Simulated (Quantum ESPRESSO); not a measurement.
## TiBr2 with spin–orbit coupling along several axes

Wanted: the anisotropy energy of TiBr2 and its cost.

Calculated with Quantum ESPRESSO 7.5; PBE; plane waves with PseudoDojo 0.4.1 SR PBE standard potentials, then spin–orbit coupling on the fully relativistic files of the same set.

This is a report of a sequence of runs, with most program output left out.

The database entry behind the starting cell has ideal inner coordinates that were not refined, so it need not match the best structure at ambient conditions.

**1. Starting point**

The structure is trigonal, space group P-3m1 (No. 164). The conventional cell has a = 3.629 Å, b = 3.629 Å, c = 6.492 Å, α = 90.00°, β = 90.00°, γ = 120.00°. Nearest to Ti lie 6 Br at 2.65 Å. Nearest to Br lie 3 Ti at 2.65 Å. Farther neighbours and most contacts between anions are not listed.

The cell comes from the Crystallography Open Database.

The settings of this session are cheaper than careful work needs (see the inputs), so it shows what such settings give, not the properties of the crystal.

**2. Collinear run on scalar-relativistic files**

pw.in reads:

```
&CONTROL
  calculation = 'scf'
  prefix = 'pwscf'
  outdir = './tmp'
  pseudo_dir = './pseudo'
  disk_io = 'low'
/
&SYSTEM
  ibrav = 0
  celldm(1) = 8
  nat = 3
  ntyp = 2
  ecutwfc = 71
  nbnd = 21
  occupations = 'smearing'
  smearing = 'fd'
  degauss = 0.00734986
  nspin = 2
  starting_magnetization(1) = 0.0833
  starting_magnetization(2) = 0
/
&ELECTRONS
  conv_thr = 6d-11
  electron_maxstep = 150
  mixing_beta = 0.7
/
ATOMIC_SPECIES
Ti     47.8670 Ti.upf
Br     79.9040 Br.upf
CELL_PARAMETERS alat
   0.8572270132834    0.0000000000000    0.0000000000000
  -0.4286135066417    0.7423803703057    0.0000000000000
   0.0000000000000    0.0000000000000    1.5335127501338
ATOMIC_POSITIONS crystal
Ti      0.0000000000    0.0000000000    0.0000000000
Br      0.3333333333    0.6666666667    0.2500000000
Br      0.6666666667    0.3333333333    0.7500000000
K_POINTS automatic
4 4 2 0 0 0
```

Run with:

```sh
$ OMP_NUM_THREADS=1 mpirun -n 2 pw.x -nk 2 -in pw.in > pw.out
```

It took 29 s on 2 MPI ranks of Arm Neoverse V2, shared host; peak memory 0.22 GiB.

Spin moment in the atom's sphere by atom:

```csv
atom,spin moment in the atom's sphere (μB)
Ti1,1.39
Br2,0.01
Br3,0.01
```

Numbers from this step:

```
smearing term TS       : 0.07843 eV
magnetization          : 1.842 μB
absolute magnetization : 1.899 μB
final state            : ferromagnetic
```

**3. One pass along [001] on 5×5×3**

Each pass runs in a folder of its own that holds a copy of a collinear save from that input. The collinear spin density is turned to the axis, and its potential is diagonalised once with spin–orbit coupling on fully relativistic PseudoDojo files; the sums over occupied states, with the smearing term, are then compared.

pass.in reads:

```
&CONTROL
  calculation = 'nscf'
  prefix = 'pwscf'
  outdir = './tmp'
  pseudo_dir = './pseudo_fr'
  disk_io = 'nowf'
/
&SYSTEM
  ibrav = 0
  celldm(1) = 8
  nat = 3
  ntyp = 2
  ecutwfc = 71
  nbnd = 40
  occupations = 'smearing'
  smearing = 'fd'
  degauss = 0.00734986
  noncolin = .true.
  lspinorb = .true.
  lforcet = .true.
  starting_magnetization(1) = 0.0833
  angle1(1) = 0
  angle2(1) = 0
  starting_magnetization(2) = 0
  angle1(2) = 0
  angle2(2) = 0
/
&ELECTRONS
  conv_thr = 6d-11
  electron_maxstep = 150
  mixing_beta = 0.7
  startingpot = 'file'
  startingwfc = 'random'
  diago_thr_init = 1d-09
  diago_full_acc = .true.
/
ATOMIC_SPECIES
Ti     47.8670 Ti.upf
Br     79.9040 Br.upf
CELL_PARAMETERS alat
   0.8572270132834    0.0000000000000    0.0000000000000
  -0.4286135066417    0.7423803703057    0.0000000000000
   0.0000000000000    0.0000000000000    1.5335127501338
ATOMIC_POSITIONS crystal
Ti      0.0000000000    0.0000000000    0.0000000000
Br      0.3333333333    0.6666666667    0.2500000000
Br      0.6666666667    0.3333333333    0.7500000000
K_POINTS automatic
5 5 3 0 0 0
```

Run with:

```sh
$ OMP_NUM_THREADS=1 mpirun -n 2 pw.x -nk 2 -in pass.in > pass.out
```

Run time: 48 s. Hardware: 2 MPI ranks; peak memory 0.22 GiB.

**4. One pass along [100] on 5×5×3**

pass.in, as its differences from that of step 3:

```diff
@@ -21,6 +21,6 @@
   starting_magnetization(1) = 0.0833
-  angle1(1) = 0
+  angle1(1) = 90
   angle2(1) = 0
   starting_magnetization(2) = 0
-  angle1(2) = 0
+  angle1(2) = 90
   angle2(2) = 0
```

It took 98 s on 2 MPI ranks; peak memory 0.22 GiB.

**5. One pass along [210] on 5×5×3**

pass.in, as its differences from that of step 4:

```diff
@@ -22,6 +22,6 @@
   angle1(1) = 90
-  angle2(1) = 0
+  angle2(1) = 30
   starting_magnetization(2) = 0
   angle1(2) = 90
-  angle2(2) = 0
+  angle2(2) = 30
 /
```

Run time: 98 s. Hardware: 2 MPI ranks; peak memory 0.22 GiB.

**6. The smearing term**

The sum of energies times occupations is what pw.x prints as eband (for fewer than 100 k points). With Fermi–Dirac smearing the quantity to compare holds −TS as well, computed here from the energies and weights in the run's XML file (meV a cell, from the first axis, mesh 5×5×3):

```csv
axis,plain sum,−TS,free energy
[001],0.0000,0.0000,0.0000
[100],0.2546,-0.0819,0.1727
[210],0.2546,-0.0819,0.1727
```

**7. Anisotropy**

A pass yields neither state nor moment: for the force theorem these columns are the collinear run's. Anisotropy, by row:

```csv
way,mesh,axis,state,energy less the first axis' (meV a primitive cell),largest spin moment (μB),CPU time (s)
force theorem,5x5x3,[001],ferromagnetic,0,1.387,95.78
force theorem,5x5x3,[100],ferromagnetic,0.1727,1.387,195
force theorem,5x5x3,[210],ferromagnetic,0.1727,1.387,196.5
```

**8. Outcome**

```yaml
state: ferromagnetic
largest_spin_moment: 1.39 μB
easy_axis_of_those_tried_on_this_mesh: not resolved
energy_along_100_less_001_force_theorem: 0.173 meV a primitive cell, 0.37 MJ/m³
```

In words: On 5×5×3, leaving out the smearing term would shift a difference by 0.082 meV, against 0.17 meV for the largest. Differences this small usually change with the mesh, so the easy axis is taken as not resolved. One mesh cannot show that the size is converged, and with itinerant moments even the sign can change with the mesh. Shape anisotropy is not included. The moments were started parallel in the primitive cell; if the crystal orders otherwise, its anisotropy is another. Energies are free energies at an electronic temperature of 1160 K, which lowers moments and differences where the moments are itinerant. No Hubbard term acts here. In such compounds local and semilocal functionals without one often delocalise the d electrons, and can shrink or lose moments and miss the size, sign and order of the couplings. The cutoff lies under the 84 Ry that these files are usually run at. The smearing term is large for its width, so states at the Fermi level are partly filled: at this level the cell is a metal or has a gap of a few widths at most.

[Logs and program files are shortened in this print: banners, set-up blocks, solver, clock and traceback lines can be left out without a mark of their own.]

[Logs are printed without paths, hosts, clocks, repeated set-up lines and the standing remarks that a program may print on its own settings, such as how far it seeks lower states.]

[Hosts, paths, dates, database ids (printed as entryN), source tags and the programs' standing remarks are cut or masked in the printed files.]

[Where a cell is said to come from a database of computed structures, the database is the Materials Project.]
